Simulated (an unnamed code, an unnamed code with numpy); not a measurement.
# AlN: the band gap under zero-point and thermal motion, part 3 of 6

Wanted: the zero-point renormalisation and temperature dependence of the gap of AlN.

unnamed code; DFT LDA, scalar-relativistic, plane waves, PAW.

So far, gap on the ground-state mesh (eV): step 2 (run at the given cell) 4.21; step 3 (curvature at the band edges) 4.21; step 6 (frozen phonon, mode 12, mode frequency 711.44 cm⁻¹) 4.20.

The database entry behind the starting cell differs from later determinations by our own check (inner coordinate u about 0.002 short), so it need not match the best structure at ambient conditions.

## (9) Frozen phonon, mode 10, mode frequency 654.92 cm⁻¹ (run 2)

input.yaml reads:

```yaml
crystal:
  lattice:
    - [3.1129999527, 0.0, 0.0]
    - [-1.5564999763, 2.695937041, 0.0]
    - [0.0, 0.0, 4.981]
  atoms:
    - { symbol: Al, position: [0.3357013674, 0.6714027347, -0.0009330494] }
    - { symbol: Al, position: [0.6690347007, 0.3380694014, 0.4990669506] }
    - { symbol: "N", position: [0.3287723015, 0.657544603, 0.3809330494] }
    - { symbol: "N", position: [0.6621056348, 0.3242112696, 0.8809330494] }
kpoints:
  mp_grid: { grid: [9, 9, 6] }
hamiltonian:
  xc: lda
scf:
  occupations: { method: gaussian, width: 0.01 }
  n_extra_bands: 10
  convergence: { dr2_threshold: 1.0e-10 }
output:
  eigenvalues: true
  eigenstates: { kpoints: [[0.0, 0.0, 0.0], [0.0, 0.0, 0.0]] }
```

Started as:

```
> dft run input.yaml --threads 8 --pin off --max-ram 16384MiB --backend cpu --events-out ev --progress --plain --runs-dir out
```

Numbers of over 12 decimals in the logs are rounded to 6 here.

What it wrote:

```text
[...]
Crystal: 4 atoms, lattice volume = 41.803 Å³
Basis set: ecut = 420 eV, 809 PW (Γ)
Bands: 18, of which v1, the nominal top of the filled ones, is band 8 counted from 1 (7 counted from 0)
Symmetry: 2 space group operations
[...]
k-points: 140 of 486 (time reversal used)
[...]
--- Band table (eV; the first three rows and the last of 140) ---
  k-point 0: bands = [... 4 lower, 5.9685, 6.6256, 6.6385, 6.8648, 11.0593, 13.3786, 17.3167, 17.7927, ... 6 higher]
  k-point 1: bands = [... 4 lower, 6.0087, 6.2441, 6.5934, 6.6038, 11.5419, 13.4518, 17.1386, 17.7625, ... 6 higher]
  k-point 2: bands = [... 4 lower, 6.1139, 6.1165, 6.4759, 6.4795, 12.4722, 13.5360, 16.8443, 17.7672, ... 6 higher]
  k-point 139: bands = [... 4 lower, 4.2297, 4.3112, 5.7222, 5.7994, 13.2872, 13.3245, 16.0272, 16.0350, ... 6 higher]
[key lines of the parts left out:]
SCF converged after 7 iterations
Free energy (F): -1779.679472 eV
Fermi energy:    8.962067 eV
```

Run time: 1.6 s. Hardware: 8 threads of Arm Neoverse V2, shared host; peak memory 0.43 GiB.

## (10) Frozen phonon, mode 8, mode frequency 641.14 cm⁻¹

input.yaml, the sections that differ from step 9:

```yaml
crystal:
  lattice:
    - [3.1129999527, 0.0, 0.0]
    - [-1.5564999763, 2.695937041, 0.0]
    - [0.0, 0.0, 4.981]
  atoms:
    - { symbol: Al, position: [0.3355310054, 0.6710620108, -0.0009330494] }
    - { symbol: Al, position: [0.6644689946, 0.3289379892, 0.4990669506] }
    - { symbol: "N", position: [0.3381271423, 0.6762542847, 0.3809330494] }
    - { symbol: "N", position: [0.6618728577, 0.3237457153, 0.8809330494] }
# kpoints, hamiltonian, scf, output: as in step 9
```

What it wrote:

```text
[...]
Crystal: 4 atoms, lattice volume = 41.803 Å³
Basis set: ecut = 420 eV, 809 PW (Γ)
Bands: 18, of which v1, the nominal top of the filled ones, is band 8 counted from 1 (7 counted from 0)
Symmetry: 4 space group operations
[...]
k-points: 100 of 486 (time reversal used)
[...]
--- Band table (eV; the first three rows and the last of 100) ---
  k-point 0: bands = [... 4 lower, 6.0744, 6.5837, 6.6737, 6.8530, 11.0593, 13.3813, 17.3046, 17.7579, ... 6 higher]
  k-point 1: bands = [... 4 lower, 6.1134, 6.2579, 6.5329, 6.6318, 11.5415, 13.4536, 17.1275, 17.7528, ... 6 higher]
  k-point 2: bands = [... 4 lower, 6.0466, 6.2195, 6.3973, 6.5190, 12.4707, 13.5353, 16.8426, 17.8024, ... 6 higher]
  k-point 99: bands = [... 4 lower, 4.2077, 4.2077, 5.7449, 5.7449, 13.3052, 13.3052, 16.1200, 16.1200, ... 6 higher]
[key lines of the parts left out:]
SCF converged after 6 iterations
Free energy (F): -1779.678977 eV
Fermi energy:    8.956138 eV
```

The job ended after 1.1 s (8 threads; peak memory 0.41 GiB; 7.1 s of CPU time).

From the run's Fermi level; bands 1 to 8 are filled. Levels at the listed points:

```tsv
k1	k2	k3	band 6 (eV)	band 7 (eV)	band 8 (eV)	band 9 (eV)	band 10 (eV)	band 11 (eV)
0	0	0	-2.373	-2.282	-2.103	2.103	4.425	8.348
0	0	0	-2.373	-2.282	-2.103	2.103	4.425	8.348
```

## (11) Frozen phonon, mode 8, mode frequency 641.14 cm⁻¹ (run 2)

input.yaml, the sections that differ from step 10:

```yaml
crystal:
  lattice:
    - [3.1129999527, 0.0, 0.0]
    - [-1.5564999763, 2.695937041, 0.0]
    - [0.0, 0.0, 4.981]
  atoms:
    - { symbol: Al, position: [0.3311356612, 0.6622713225, -0.0009330494] }
    - { symbol: Al, position: [0.6688643388, 0.3377286775, 0.4990669506] }
    - { symbol: "N", position: [0.3285395243, 0.6570790486, 0.3809330494] }
    - { symbol: "N", position: [0.6714604757, 0.3429209514, 0.8809330494] }
# kpoints, hamiltonian, scf, output: as in step 10
```

What it wrote:

```text
[...]
Crystal: 4 atoms, lattice volume = 41.803 Å³
Basis set: ecut = 420 eV, 809 PW (Γ)
Bands: 18, of which v1, the nominal top of the filled ones, is band 8 counted from 1 (7 counted from 0)
Symmetry: 4 space group operations
[...]
k-points: 100 of 486 (time reversal used)
[...]
--- Band table (eV; the first three rows and the last of 100) ---
  k-point 0: bands = [... 4 lower, 6.0746, 6.5823, 6.6753, 6.8533, 11.0591, 13.3814, 17.3054, 17.7532, ... 6 higher]
  k-point 1: bands = [... 4 lower, 6.1058, 6.2630, 6.5314, 6.6335, 11.5414, 13.4538, 17.1277, 17.7430, ... 6 higher]
  k-point 2: bands = [... 4 lower, 6.0436, 6.2225, 6.3956, 6.5209, 12.4706, 13.5354, 16.8418, 17.8043, ... 6 higher]
  k-point 99: bands = [... 4 lower, 4.3364, 4.3364, 5.7703, 5.7703, 13.3094, 13.3094, 15.9446, 15.9446, ... 6 higher]
[key lines of the parts left out:]
SCF converged after 6 iterations
Free energy (F): -1779.680817 eV
Fermi energy:    8.956234 eV
```

It took 1.1 s on 8 threads; peak memory 0.4 GiB.

From the run's Fermi level; bands 1 to 8 are filled. Levels at the listed points:

```tsv
k1	k2	k3	band 6 (eV)	band 7 (eV)	band 8 (eV)	band 9 (eV)	band 10 (eV)	band 11 (eV)
0	0	0	-2.374	-2.281	-2.103	2.103	4.425	8.349
0	0	0	-2.374	-2.281	-2.103	2.103	4.425	8.349
```

## (12) Frozen phonon, mode 7, mode frequency 600.43 cm⁻¹

input.yaml, the sections that differ from step 11:

```yaml
crystal:
  lattice:
    - [3.1129999527, 0.0, 0.0]
    - [-1.5564999763, 2.695937041, 0.0]
    - [0.0, 0.0, 4.981]
  atoms:
    - { symbol: Al, position: [0.3333333333, 0.6666666667, -0.0036102078] }
    - { symbol: Al, position: [0.6666666667, 0.3333333333, 0.4963897922] }
    - { symbol: "N", position: [0.3333333333, 0.6666666667, 0.3860894808] }
    - { symbol: "N", position: [0.6666666667, 0.3333333333, 0.8860894808] }
# kpoints, hamiltonian, scf, output: as in step 11
```

What it wrote:

```text
[...]
Crystal: 4 atoms, lattice volume = 41.803 Å³
Basis set: ecut = 420 eV, 809 PW (Γ)
Bands: 18, of which v1, the nominal top of the filled ones, is band 8 counted from 1 (7 counted from 0)
Symmetry: 12 space group operations
[...]
k-points: 48 of 486 (time reversal used)
[...]
--- Band table (eV; the first three rows and the last of 48) ---
  k-point 0: bands = [... 4 lower, 5.9220, 6.5766, 6.5766, 6.9771, 11.0672, 13.4065, 17.4060, 17.7790, ... 6 higher]
  k-point 1: bands = [... 4 lower, 5.9638, 6.3590, 6.5300, 6.5300, 11.5688, 13.4822, 17.2182, 17.7526, ... 6 higher]
  k-point 2: bands = [... 4 lower, 6.0783, 6.0783, 6.4052, 6.4052, 12.5208, 13.5765, 16.8957, 17.7822, ... 6 higher]
  k-point 47: bands = [... 4 lower, 2.9230, 2.9230, 6.1110, 6.1110, 14.1807, 14.1807, 14.4731, 14.4731, ... 6 higher]
[key lines of the parts left out:]
SCF converged after 6 iterations
Free energy (F): -1779.682517 eV
Fermi energy:    9.022136 eV
```

Wall time 0.67 s (8 threads); peak memory 0.34 GiB; 3.7 s of CPU time.

From the run's Fermi level; bands 1 to 8 are filled. Levels at the listed points:

```tsv
k1	k2	k3	band 6 (eV)	band 7 (eV)	band 8 (eV)	band 9 (eV)	band 10 (eV)	band 11 (eV)
0	0	0	-2.446	-2.446	-2.045	2.045	4.384	8.384
0	0	0	-2.446	-2.446	-2.045	2.045	4.384	8.384
```

## (13) Frozen phonon, mode 7, mode frequency 600.43 cm⁻¹ (run 2)

input.yaml, the sections that differ from step 12:

```yaml
crystal:
  lattice:
    - [3.1129999527, 0.0, 0.0]
    - [-1.5564999763, 2.695937041, 0.0]
    - [0.0, 0.0, 4.981]
  atoms:
    - { symbol: Al, position: [0.3333333333, 0.6666666667, 0.001744109] }
    - { symbol: Al, position: [0.6666666667, 0.3333333333, 0.501744109] }
    - { symbol: "N", position: [0.3333333333, 0.6666666667, 0.3757766181] }
    - { symbol: "N", position: [0.6666666667, 0.3333333333, 0.8757766181] }
# kpoints, hamiltonian, scf, output: as in step 12
```

What it wrote:

```text
[...]
Crystal: 4 atoms, lattice volume = 41.803 Å³
Basis set: ecut = 420 eV, 809 PW (Γ)
Bands: 18, of which v1, the nominal top of the filled ones, is band 8 counted from 1 (7 counted from 0)
Symmetry: 12 space group operations
[...]
k-points: 48 of 486 (time reversal used)
[...]
--- Band table (eV; the first three rows and the last of 48) ---
  k-point 0: bands = [... 4 lower, 6.0298, 6.6838, 6.6838, 6.7248, 11.0522, 13.3604, 17.2241, 17.8117, ... 6 higher]
  k-point 1: bands = [... 4 lower, 6.0716, 6.1466, 6.6373, 6.6373, 11.5168, 13.4305, 17.0587, 17.7784, ... 6 higher]
  k-point 2: bands = [... 4 lower, 6.1861, 6.1861, 6.5127, 6.5127, 12.4263, 13.5022, 16.7997, 17.8275, ... 6 higher]
  k-point 47: bands = [... 4 lower, 2.9863, 2.9863, 5.9912, 5.9912, 14.0958, 14.0958, 14.6255, 14.6255, ... 6 higher]
[key lines of the parts left out:]
SCF converged after 6 iterations
Free energy (F): -1779.679771 eV
Fermi energy:    8.888463 eV
```

The job ended after 0.68 s (8 threads; peak memory 0.34 GiB).

## (14) Shifts by mode

The pairs of runs are combined mode by mode.

This step: DFT LDA, scalar-relativistic, plane waves, PAW (unnamed code with numpy post-processing).

Numbers from this step:

```yaml
zero_point_shift_from_zone_centre_modes: -53.7 meV
```

D: r.m.s. linear shift or splitting per unit displacement, normalised to the mass of the cell; one member of each degenerate set. Frozen modes, by row:

```tsv
mode	symmetry	frequency (cm⁻¹)	degeneracy	|D| at the valence edge (eV/Å)	|D| at the conduction edge (eV/Å)	gap shift at the zero-point amplitude, one mode (meV)	frequency from the energy (cm⁻¹)
12	B1	711.4	1	0	0	-9.42	711.6
10	E1	654.9	2	0	0	-16.35	655.3
8	E2	641.1	2	0.009	0.004	-4.79	641.6
7	A1	600.4	1	6.817	0.406	-2.04	601.1
```

Zone-centre optical modes alone, quadratic order; the 4 highest of 6 sets. Gap shift against temperature:

```tsv
temperature (K)	gap shift (meV)
0	-53.7
100	-53.7
200	-54.7
300	-58.5
400	-64.8
600	-81.6
800	-101
```

## (15) Phonons, k-mesh 10×10×6, q mesh 2×2×1

This step: DFT LDA, scalar-relativistic, plane waves, PAW (unnamed code).

input.yaml reads:

```yaml
crystal:
  lattice:
    - [3.1129999527, 0.0, 0.0]
    - [-1.5564999763, 2.695937041, 0.0]
    - [0.0, 0.0, 4.981]
  atoms:
    - { symbol: Al, position: [0.3333333333, 0.6666666667, -0.0009330494] }
    - { symbol: Al, position: [0.6666666667, 0.3333333333, 0.4990669506] }
    - { symbol: "N", position: [0.3333333333, 0.6666666667, 0.3809330494] }
    - { symbol: "N", position: [0.6666666667, 0.3333333333, 0.8809330494] }
kpoints:
  mp_grid: { grid: [10, 10, 6] }
hamiltonian:
  xc: lda
scf:
  occupations: { method: fixed }
output:
  eigenvalues: true
phonons:
  method: dfpt
  qmesh: [2, 2, 1]
  temperatures: { t_max: 1000, t_step: 50 }
  qpath:
    path:
      - [[0.0, 0.0, 0.0], [0.5, 0.0, 0.0], [0.33333333, 0.33333333, 0.0], [0.0, 0.0, 0.0], [0.0, 0.0, 0.5], [0.5, 0.0, 0.5], [0.33333333, 0.33333333, 0.5], [0.0, 0.0, 0.5]]
      - [[0.5, 0.0, 0.5], [0.5, 0.0, 0.0]]
      - [[0.33333333, 0.33333333, 0.5], [0.33333333, 0.33333333, 0.0]]
    npoints: 10
```

What it wrote:

```text
[...]
Crystal: 4 atoms, lattice volume = 41.803 Å³
Basis set: ecut = 420 eV, 809 PW (Γ), exchange–correlation on 48×48×72 points (8 copies of the dense FFT grid, shifted against one another)
Bands: 12, of which v1, the nominal top of the filled ones, is band 8 counted from 1 (7 counted from 0)
Symmetry: 12 space group operations
k-points: 56 of 600 (time reversal used)
[...]
SCF iter   1: F=—  HF=-1779.712700 eV  |F-HF|=—  |Δ(HF+E_count)|=         —  Δρ=9.30e-3  dr2=4.17e-2  ethr=1.77e-3  ⟨swp⟩=5.0  Hψ=3743  notcnv=0  defer=102
[...]
SCF iter   7: F=-1779.699803 eV  HF=-1779.699803 eV  |F-HF|=2.27e-12  |Δ(HF+E_count)|=  3.21e-11  Δρ=1.19e-7  dr2=3.99e-12  ethr=1.00e-12  ⟨swp⟩=6.0  Hψ=3480  notcnv=0
SCF 1 converged in 7 iterations: F = -1779.699803 eV  dr2 = 3.99e-12
[...]
DFPT response loops at q = (0, 0, 0) (fractional): preconditioner auto → none (the input reference at scf.mixing.eps_inf says where Resta's filter doesn't serve); β = 0.50; Broyden in place of MSR1
[...]
SCF converged after 7 iterations
Free energy (F): -1779.699803 eV
[...]
Internal energy: -1779.699803 eV  (E = F + TS)
E sigma→0 (E₀):  -1779.699803 eV
Fermi energy:    6.852239 eV
[...]
--- Band table (eV; the first three rows and the last of 56) ---
  k-point 0: bands = [... 4 lower, 5.9764, 6.6310, 6.6310, 6.8522, 11.0630, 13.3840, 17.3212, 17.7949]
  k-point 1: bands = [... 4 lower, 6.0183, 6.2543, 6.5844, 6.5844, 11.5458, 13.4571, 17.1440, 17.7652]
  k-point 2: bands = [... 4 lower, 6.1328, 6.1328, 6.4597, 6.4597, 12.4764, 13.5409, 16.8516, 17.8059]
  k-point 55: bands = [... 4 lower, 3.1681, 3.1681, 6.0228, 6.0228, 13.8021, 13.8021, 14.9540, 14.9540]
--- Phonons (Γ-DFPT): 4 representative perturbations + reference (Σ response iterations 12) ---
  ASR residual: 8.434e-5 → 0.000e0 eV/Å²; symmetrization residual: 1.607e-6 eV/Å²
  ASR residual per site (eV/Å²): 2.30e-5 2.30e-5 8.43e-5 8.43e-5
[...]
--- Phonons (arbitrary-q DFPT): 2 irreducible q on the 2×2×1 mesh ---
  q = [0.0000, 0.0000, 0.0000] (star 1, of the zone-centre solve; hermiticity 1.56e-7, symmetrization 1.05e-11): -0.00 0.00 0.00 240.08 240.08 540.92 600.44 641.16 641.16 654.94 654.94 711.45
  q = [0.0000, -0.5000, 0.0000] (star 3, 6 solved perturbations on 172 of 600 k-point pairs; hermiticity 1.55e-7, symmetrization 1.67e-11): 226.15 303.51 341.65 400.67 495.94 510.68 622.07 641.19 655.26 659.88 713.77 734.97
  sum rule: each row above includes the acoustic sum rule's correction from the zone centre's row sums; it moved no ω² by more than (1.28 cm⁻¹)²
  mesh force constants: q→R imaginary residual 1.09e-17; ASR residual 8.434e-5 → 0.000e0 eV/Å²; symmetrization residual 2.132e-14 eV/Å²
  interpolated dispersion: 93 rows × 12 modes
  density of states and harmonic sums: on the 24×24×13 q-mesh, interpolated from the force constants of a 2×2×1 supercell (no non-analytic term)
  largest difference from the sums on the solved wave vectors: F 7.65e-2 eV, S 1.41e-4 and C_V 6.45e-5 eV/K
  zero-point energy: 0.378585 eV/cell   skipped modes (ω ≤ 0): 3   left out of the sums: 3.34e-5 of the cell's modes: C_V's classical limit lies that fraction below 3 k_B per atom; for a crystal, a wire or a layer, F and S can be off by more, and a phonons.interpolated_qmesh denser along its periods is the remedy for the sampling
```

Elapsed: 9.3 s, on 8 threads; peak memory 0.53 GiB.

Numbers from this step:

```
free energy                         : -1779.6998 eV
energy per atom                     : -444.9250 eV
lowest on path                      : 0 cm⁻¹
zero point energy                   : 0.3786 eV/cell
unstable on mesh                    : no
share imaginary                     : 0
highest frequency                   : 735.4 cm⁻¹
mean frequency                      : 508.9 cm⁻¹
phonon gap                          : 540.9, 600.4 cm⁻¹, widest gap in the spectrum
Debye temperature moment2           : 999 K, from the second moment of the spectrum
log mean frequency                  : 472.1 cm⁻¹
gap on the ground-state mesh        : 4.211 eV
direct gap on the ground-state mesh : 4.211 eV
```

No LO-TO term. The phonon branches at the labelled points (cm⁻¹):

```tsv
point	branch 1	branch 2	branch 3	branch 4	branch 9	branch 10	branch 11	branch 12
Γ	0	0	0	240	641	655	655	712
halfway	157	183	295	317	656	656	696	707
M	226	304	342	401	655	660	714	735
halfway	290	315	376	408	661	668	708	721
K	349	349	360	464	681	681	701	702
halfway	204	208	330	343	654	660	694	710
Γ	0	0	0	240	641	655	655	712
halfway	90	90	204	221	644	653	653	697
A	167	167	167	167	649	649	660	660
halfway	235	235	345	345	649	649	692	692
L	290	290	351	351	648	648	726	726
halfway	338	338	358	358	665	665	716	716
H	343	343	417	417	682	682	702	702
halfway	273	273	348	348	657	657	695	695
A	167	167	167	167	649	649	660	660
jump to L	290	290	351	351	648	648	726	726
halfway	246	318	327	386	650	653	718	733
M	226	304	342	401	655	660	714	735
jump to H	343	343	417	417	682	682	702	702
halfway	346	346	378	452	682	682	701	702
K	349	349	360	464	681	681	701	702
```

Tetrahedra on 24 24 13, mean over bins of 10 cm⁻¹. The phonon density of states by wavenumber; read off at these points:

wavenumber (cm⁻¹), phonon density of states (1/cm⁻¹/cell) and a bar:
```
        5      0.000 
       35      0.000 
       55      0.000 
       85      0.001 
      105      0.002 
      135      0.003 #
      155      0.004 #
      185      0.006 #
      205      0.008 ##
      235      0.013 ###
      255      0.015 ####
      285      0.018 #####
      305      0.023 ######
      335      0.026 ######
      355      0.018 #####
      385      0.016 ####
      405      0.019 #####
      435      0.013 ###
      455      0.010 ###
      485      0.021 #####
      495      0.026 ######
      505      0.024 ######
      535      0.001 
      555      0.000 
      585      0.000 
      605      0.013 ###
      625      0.051 #############
      635      0.030 #######
      655      0.120 ##############################
      685      0.016 ####
      705      0.055 ##############
      735      0.007 ##
```

The highest branch reaches 736 cm⁻¹ on this path, between Γ and M. No branch goes imaginary on this path.

## (16) The crystal at rest, 16 atoms

System of this step: AlN. It takes space group P6_3mc (No. 186, hexagonal). Conventional cell: a = 3.113 Å, b = 3.113 Å, c = 4.981 Å, α = 90.00°, β = 90.00°, γ = 120.00°. Nearest to Al lie 4 N at 1.89 to 1.90 Å. N has 4 Al at 1.89 to 1.90 Å nearest. Farther neighbours and most contacts between anions are not listed.

input.yaml reads:

```yaml
crystal:
  lattice:
    - [6.2259999054, -1.0e-10, 0.0]
    - [-3.1129999526, 5.391874082, 0.0]
    - [0.0, 0.0, 4.981]
  atoms:
    - { symbol: Al, position: [0.1666666667, 0.3333333333, 0.9990669506] }
    - { symbol: Al, position: [0.6666666667, 0.3333333333, 0.9990669506] }
    - { symbol: Al, position: [0.1666666667, 0.8333333333, 0.9990669506] }
    - { symbol: Al, position: [0.6666666667, 0.8333333333, 0.9990669506] }
    - { symbol: Al, position: [0.3333333333, 0.1666666667, 0.4990669506] }
    - { symbol: Al, position: [0.8333333333, 0.1666666667, 0.4990669506] }
    - { symbol: Al, position: [0.3333333333, 0.6666666667, 0.4990669506] }
    - { symbol: Al, position: [0.8333333333, 0.6666666667, 0.4990669506] }
    - { symbol: "N", position: [0.1666666667, 0.3333333333, 0.3809330494] }
    - { symbol: "N", position: [0.6666666667, 0.3333333333, 0.3809330494] }
    - { symbol: "N", position: [0.1666666667, 0.8333333333, 0.3809330494] }
    - { symbol: "N", position: [0.6666666667, 0.8333333333, 0.3809330494] }
    - { symbol: "N", position: [0.3333333333, 0.1666666667, 0.8809330494] }
    - { symbol: "N", position: [0.8333333333, 0.1666666667, 0.8809330494] }
    - { symbol: "N", position: [0.3333333333, 0.6666666667, 0.8809330494] }
    - { symbol: "N", position: [0.8333333333, 0.6666666667, 0.8809330494] }
kpoints:
  mp_grid: { grid: [3, 3, 3] }
hamiltonian:
  xc: lda
scf:
  occupations: { method: gaussian, width: 0.01 }
  n_extra_bands: 8
output:
  stress: true
  eigenvalues: true
  eigenstates: { kpoints: [[0.0, 0.0, 0.0], [0.0, 0.0, 0.0]] }
```

What it wrote:

```text
[...]
Crystal: 16 atoms, lattice volume = 167.211 Å³
Basis set: ecut = 420 eV, 3269 PW (Γ)
Bands: 40, of which v1, the nominal top of the filled ones, is band 32 counted from 1 (31 counted from 0)
Symmetry: 48 space group operations
[...]
k-points: 6 of 27 (time reversal used)
[...]
k-point 0: bands = [... 28 lower, 6.1529, 6.6329, 6.6329, 6.8542, 11.0640, 12.5139, 12.5139, 12.5139, ... 4 higher]
  k-point 1: bands = [... 28 lower, 6.1346, 6.1346, 6.4616, 6.4616, 11.7011, 11.7011, 11.7011, 12.4775, ... 4 higher]
  k-point 2: bands = [... 28 lower, 5.9730, 6.2933, 6.5536, 6.6795, 12.3095, 12.4939, 12.4939, 12.9617, ... 4 higher]
  k-point 5: bands = [... 28 lower, 5.7173, 6.1644, 6.1644, 6.1644, 13.1344, 13.3003, 13.3003, 13.3003, ... 4 higher]
[key lines of the parts left out:]
SCF converged after 6 iterations
Free energy (F): -7118.786246 eV
Fermi energy:    8.959121 eV
P = ⅓ Tr σ = -4.7025 GPa (-47.025 kbar)
```

It took 0.93 s on 8 threads; peak memory 0.43 GiB; 5.6 s of CPU time.

From the run's Fermi level; bands 1 to 32 are filled. Levels at the listed points:

```tsv
k1	k2	k3	band 30 (eV)	band 31 (eV)	band 32 (eV)	band 33 (eV)	band 34 (eV)	band 35 (eV)
0	0	0	-2.326	-2.326	-2.105	2.105	3.555	3.555
0	0	0	-2.326	-2.326	-2.105	2.105	3.555	3.555
```

The run ends at a pressure of -4.70 GPa.

(Part 3 of 6 ends here.)

[Launcher and loader lines and one remark on files are left out of these logs.]

[Logs are printed without paths, hosts, clocks, repeated set-up lines and the standing remarks that a program may print on its own settings, such as how far it seeks lower states.]

[Hosts, paths, dates, database ids (printed as entryN), source tags and the programs' standing remarks are cut or masked in the printed files.]
